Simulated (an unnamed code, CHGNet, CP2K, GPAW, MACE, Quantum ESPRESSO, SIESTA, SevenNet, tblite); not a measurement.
# tblite runs on Pnnm (COD entry) AlH3, size series (24 atoms)

Aim: run Pnnm (COD entry) AlH3, size series (24 atoms) in tblite and see how near its forces come to a plane-wave reference.

Program: tblite 0.8.0. Level of theory: the method is named at each step. Results are calculated unless marked as measured.

### Step 1. The structure

The cell holds 24 atoms: 6 Al and 18 H. Cell: a = 5.381 Å, b = 7.356 Å, c = 5.775 Å, α = 90.0°, β = 90.0°, γ = 90.0°. It derives from AlH3 (Pnnm (measured, COD)), repeated 1×1×1. Pnnm (COD entry) AlH3 (cell 5.381, 7.356, 5.775, 90, 90, 90), 1 x 1 x 1 conventional cells; ideal positions. Then every atom was moved at random, 0.05 Å r.m.s. a Cartesian component (hydrogen 0.6 of that).

The yardstick, on the same geometry:

| Item | Value |
| --- | --- |
| method | Kohn-Sham DFT, PBE, PAW, plane waves (unnamed code); cutoff 420 eV, Γ point, fermi-dirac smearing of 0.05 eV; PAW set soft_2 |
| r.m.s. force component | 0.697 eV/Å |
| longest force | 2.868 eV/Å |
| pressure | 0.3004 GPa |
| gap (highest filled to lowest empty level) | 3.676 eV |
| SCF cycles | 6 |
| time | 0.87 s on 8 threads of Arm Neoverse V2, shared host |
| CPU time | 2.2 s |

### Step 2. GFN2-xTB

Method: GFN2-xTB tight binding, diagonalisation.

Contents of run.py:

```python
import numpy as np
from ase.io import read
from tblite.ase import TBLite

atoms = read("structure.xyz")
atoms.calc = TBLite(method="GFN2-xTB", electronic_temperature=580, accuracy=1.0, max_iterations=250, mixer_damping=0.4, verbosity=1)
energy = atoms.get_potential_energy()
forces = atoms.get_forces()
print(f"energy {energy:.6f} eV")
print("forces (eV/A)")
for i, (a, f) in enumerate(zip(atoms, forces)):
    print(f"{i:4d} {a.symbol:2s} {f[0]:10.5f} {f[1]:10.5f} {f[2]:10.5f}")
stress = -atoms.get_stress(voigt=False) * 160.21766
print("stress (GPa, compression positive)")
for row in stress:
    print(" ".join(f"{x:10.4f}" for x in row))
print("charges (e)")
print(np.array2string(atoms.get_charges(), precision=4, suppress_small=True, max_line_width=110, threshold=100000))
```

Contents of structure.xyz:

```xyz
24
Lattice="5.38060 0.00000 0.00000 0.00000 7.35550 0.00000 0.00000 0.00000 5.77510" Properties=species:S:1:pos:R:3 pbc="T T T"
Al 0.03062 7.31791 2.93375
Al 2.69950 3.72681 0.06047
Al 4.27220 0.67428 5.72774
Al 1.03652 6.66291 5.71013
Al 3.79182 4.28679 2.94894
Al 1.57555 3.15529 2.88790
H 5.37995 3.67621 2.90944
H 2.70983 0.00758 0.04147
H 4.08985 0.55850 1.85386
H 1.28268 6.79516 1.78820
H 3.99865 4.23684 1.09219
H 1.38217 3.11322 1.06724
H 1.29134 6.77971 4.00059
H 4.06397 0.53607 3.94699
H 1.37964 3.11682 4.65912
H 4.01748 4.24729 4.69308
H 0.54656 0.99034 5.74778
H 4.80240 6.45114 0.03211
H 2.18307 4.61646 2.85971
H 3.15615 2.75574 2.89136
H 3.35416 2.03497 0.02668
H 2.04613 5.31942 0.02073
H 4.72901 5.65998 2.91348
H 0.65224 1.67683 2.89038
```

Started as:

```bash
> OMP_NUM_THREADS=1 python run.py > output.txt
```

What it wrote:

```text
------------------------------------------------------------
  cycle        total energy    energy error   density error
------------------------------------------------------------
      1     -15.12822818669  -1.5217008E+01   4.9865993E-01
      2     -15.46845366091  -3.4022547E-01   3.6602856E-01
      3     -15.49410201279  -2.5648352E-02   1.7149622E-01
      4     -15.60437566620  -1.1027365E-01   1.3439324E-01
      5     -15.58355151339   2.0824153E-02   1.0168368E-01
      6     -15.61817247875  -3.4620965E-02   3.9683759E-02
      7     -15.62148122859  -3.3087498E-03   2.6144622E-02
      8     -15.62122452155   2.5670704E-04   2.3582208E-02
      9     -15.62192272772  -6.9820617E-04   1.8865785E-02
     10     -15.62201671659  -9.3988868E-05   1.7838973E-02
     11     -15.62205418050  -3.7463914E-05   1.3789399E-02
     12     -15.62229178809  -2.3760758E-04   1.0428920E-02
     13     -15.62227389148   1.7896602E-05   8.2137544E-03
     14     -15.62234823047  -7.4338983E-05   6.3817365E-03
     15     -15.62232995458   1.8275889E-05   5.9805311E-03
     16     -15.62236436000  -3.4405425E-05   4.6558089E-03
     17     -15.62239706859  -3.2708590E-05   2.3294254E-03
     18     -15.62239710666  -3.8068942E-08   1.8452099E-03
     19     -15.62240181574  -4.7090740E-06   1.1647355E-03
     20     -15.62240363563  -1.8198916E-06   6.1435649E-04
     21     -15.62240389788  -2.6224923E-07   4.8269898E-04
     22     -15.62240403704  -1.3916532E-07   3.8525920E-04
     23     -15.62240406088  -2.3841604E-08   2.7266801E-04
     24     -15.62240413667  -7.5786041E-08   1.6987316E-04
     25     -15.62240415783  -2.1165388E-08   9.1708761E-05
     26     -15.62240415299   4.8446029E-09   8.8994991E-05
     27     -15.62240416677  -1.3779518E-08   4.0707339E-05
     28     -15.62240416850  -1.7295623E-09   1.6415926E-05
------------------------------------------------------------
energy -425.107270 eV
forces (eV/A)
   0 Al   -0.27464    0.44928   -0.27542
   1 Al   -0.10618   -0.40659    0.04673
   2 Al   -1.06559    1.98092    0.05374
   3 Al    1.33474   -1.30824    0.12320
   4 Al    1.86269    1.76179    0.14291
   5 Al   -2.08292   -2.76116   -0.09613
   6 H    -0.09427    0.06704   -0.10239
   7 H    -0.30168   -0.18534   -0.06337
   8 H     0.68805   -0.23641   -1.24170
   9 H    -0.53974    0.05420   -0.93489
  10 H    -0.46724   -0.05349    1.12474
  11 H     0.51321    0.20152    1.12369
  12 H    -0.29763    0.04781    0.92106
  13 H     0.54374   -0.21601    1.25169
  14 H     0.69968    0.26675   -0.94001
  15 H    -0.58543   -0.12900   -1.02247
  16 H    -0.35431    0.24044   -0.01391
  17 H     0.27611   -0.80482   -0.00909
  18 H     0.21724    1.31074   -0.05052
  19 H     0.03581   -0.72381   -0.02511
  20 H     0.31372    0.67831   -0.05073
  21 H    -0.40623   -0.31488   -0.04618
  22 H    -0.52341    0.36036    0.01578
  23 H     0.61428   -0.27941    0.06838
stress (GPa, compression positive)
    8.3597    -0.2059     0.0011
   -0.2059     5.7060    -0.0554
    0.0011    -0.0554     0.6002
charges (e)
[ 0.3604  0.3739  0.3063  0.3049  0.3544  0.3533 -0.1833 -0.1    -0.1228 -0.1142 -0.1265 -0.1236 -0.07
 -0.0787 -0.1437 -0.1342 -0.0564 -0.0335 -0.1024 -0.1125 -0.1074 -0.0859 -0.1601 -0.1977]
```

Banners, paths, timers and routine set-up lines are dropped from the logs unmarked, and long logs keep their key lines alone; longer cuts are marked.

Against the reference:

```
r.m.s. force component                  : 0.788 eV/Å
r.m.s. difference of force components   : 469.3 meV/Å
longest difference of force vectors     : 2133 meV/Å
force difference over r.m.s. force      : 67.33 %
slope of forces against the reference's : 0.9124
correlation of force components         : 0.807
pressure                                : 4.889 GPa
pressure difference                     : 4.588 GPa
```

Length of the force difference by element (eV/Å):

| element | atoms | mean | most |
| --- | --- | --- | --- |
| Al | 6 | 1.2 | 2.1 |
| H | 18 | 0.50 | 0.81 |

The surroundings of Al6, which bears the longest force, nearest first, numbered as they follow in the input and with coordinates relative to it.

| atom | x | y | z | distance (Å) | bonds | Mulliken charge (e) | Fx | Fy | Fz (eV/Å) |
| --- | --- | --- | --- | --- | --- | --- | --- | --- | --- |
| Al6 | 0.00 | 0.00 | 0.00 | 0.00 | 6 | 0.35 | -2.08 | -2.76 | -0.10 |
| H19 | 0.61 | 1.46 | -0.03 | 1.58 | 2 | -0.10 | 0.22 | 1.31 | -0.05 |
| H20 | 1.58 | -0.40 | 0.00 | 1.63 | 2 | -0.11 | 0.04 | -0.72 | -0.03 |
| H7 | -1.58 | 0.52 | 0.02 | 1.66 | 2 | -0.18 | -0.09 | 0.07 | -0.10 |
| H24 | -0.92 | -1.48 | 0.00 | 1.74 | 2 | -0.20 | 0.61 | -0.28 | 0.07 |
| H15 | -0.20 | -0.04 | 1.77 | 1.78 | 2 | -0.14 | 0.70 | 0.27 | -0.94 |
| H12 | -0.19 | -0.04 | -1.82 | 1.83 | 2 | -0.12 | 0.51 | 0.20 | 1.12 |
| Al5 | 2.22 | 1.13 | 0.06 | 2.49 | 6 | 0.35 | 1.86 | 1.76 | 0.14 |
| Al2 | 1.12 | 0.57 | -2.83 | 3.10 | 6 | 0.37 | -0.11 | -0.41 | 0.05 |
| H11 | 2.42 | 1.08 | -1.80 | 3.20 | 2 | -0.13 | -0.47 | -0.05 | 1.12 |
| Al2 | 1.12 | 0.57 | 2.95 | 3.21 | 6 | 0.37 | -0.11 | -0.41 | 0.05 |
| H16 | 2.44 | 1.09 | 1.81 | 3.23 | 2 | -0.13 | -0.59 | -0.13 | -1.02 |

Atoms are counted from 1 here, from 0 in the log.

Forces lie 67 % from the reference's.

Left out of this page: tblite IPEA1-xTB (killed or ended with an error).

### Step 3. What came out

| Property | Result |
| --- | --- |
| force difference from the reference | tblite GFN2-xTB, 67 % |

**Reading.** Tight binding differs by 67 % (tblite GFN2-xTB); it is another model, with fitted parameters of its own, and the xTB methods hold dispersion. Periodic xTB results under one method name differ between programs and library versions. The cell is under 6 Å thick along two periodic directions, so every atom has periodic images of itself close by, which move with it and show among its neighbours and in g(r). The reference's stress is far from hydrostatic: its diagonal is 4.2, 3.2, -6.4 GPa, compression counted positive. The electronic-structure runs sample only Γ, in a cell whose shortest periodic width is 5 Å.

[Also dropped from logs without a mark: logging warnings of Python, and SIESTA's first energy breakdown and zero terms.]

[Logs are printed without paths, hosts, clocks, repeated set-up lines and the standing remarks that a program may print on its own settings, such as how far it seeks lower states.]

[Hosts, paths, dates, database ids (printed as entryN), source tags and the programs' standing remarks are cut or masked in the printed files.]

[This study's Quantum ESPRESSO runs used version 7.5.]
